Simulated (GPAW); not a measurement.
Two runs on CsNbN2 (Fd-3m).

The structure is cubic, space group Fd-3m (No. 227). Conventional cell: a = 8.962 Å, b = 8.962 Å, c = 8.962 Å, α = 90.00°, β = 90.00°, γ = 90.00°. Nearest to Cs lie 12 N at 3.72 Å and 4 Cs at 3.88 Å and 4 Nb at 3.88 Å. Nb has 4 N at 1.94 Å nearest. Nearest to N lie 2 Nb at 1.94 Å and 6 Cs at 3.72 Å. Farther neighbours and most contacts between anions are not listed.

```cif
data_structure
_symmetry_space_group_name_H-M 'P 1'
_symmetry_Int_Tables_number 1
_cell_length_a 6.3373
_cell_length_b 6.3373
_cell_length_c 6.3373
_cell_angle_alpha 60.000
_cell_angle_beta 60.000
_cell_angle_gamma 60.000
_cell_volume 179.97
loop_
_atom_site_label
_atom_site_type_symbol
_atom_site_fract_x
_atom_site_fract_y
_atom_site_fract_z
_atom_site_occupancy
Cs1 Cs 0.25000 0.25000 0.25000 1
Cs2 Cs 0.00000 0.00000 0.00000 1
Nb3 Nb 0.75000 0.75000 0.75000 1
Nb4 Nb 0.50000 0.50000 0.50000 1
N5 N 0.62500 0.62500 0.62500 1
N6 N 0.12500 0.62500 0.62500 1
N7 N 0.62500 0.12500 0.62500 1
N8 N 0.62500 0.62500 0.12500 1
```

The cell and positions are those that the Materials Project relaxed with its own functionals (PBE, PBE+U or r2SCAN), kept fixed. Spin-orbit coupling is left out unless a run names it.

The first (GPAW, G0W0 on LDA, PAW, 2×2×2 mesh, 189 bands, screening to 60 eV, Godby-Needs plasmon pole) moved the gap on the mesh from 1.56 eV to 2.79 eV.

Q: What gap does the second give (GPAW, G0W0 on LDA, PAW, 2×2×2 mesh, 189 bands, screening to 60 eV, full frequency, Hilbert transform)?

2.71 eV, that is −0.08 eV from the first. These two treatments agree here; that need not hold for other pole counts or grids.

These stock PAW sets were not made for GW.

In the G0W0 run levels were corrected at 2 k points alone, so a gap called «on the mesh» is the least over those, and an edge elsewhere would be missed.

Wall times in the study that this comes from, which may hold more runs than are used here (GPAW, LDA, CsNbN2, 8 atoms, cutoff 600 eV), all on 4 MPI ranks of Arm Neoverse V1, shared host:

| run | k-mesh | bands | screening cutoff | frequencies | wall time |
| --- | --- | --- | --- | --- | --- |
| SCF | 6×6×6 | – | – | – | 2.4 min |
| states at fixed density | 2×2×2 | 418 | – | – | 2.6 min |
| G0W0 | 2×2×2 | 189 | 60 eV | plasmon pole | 31 s |
| G0W0 | 2×2×2 | 189 | 60 eV | full frequency | 69 s |

Each time is that of one step. Some steps read the files of earlier runs, which need not all be listed here.

[Paths, hosts, dates, memory and timing lines, banners, echoed tables and standing remarks are left out of the program output.]

[Logs are printed without paths, hosts, clocks, repeated set-up lines and the standing remarks that a program may print on its own settings, such as how far it seeks lower states.]

[Runs of the session that timed out or met a known fault of the program may be left out.]

[Hosts, paths, dates, database ids (printed as entryN), source tags and the programs' standing remarks are cut or masked in the printed files.]
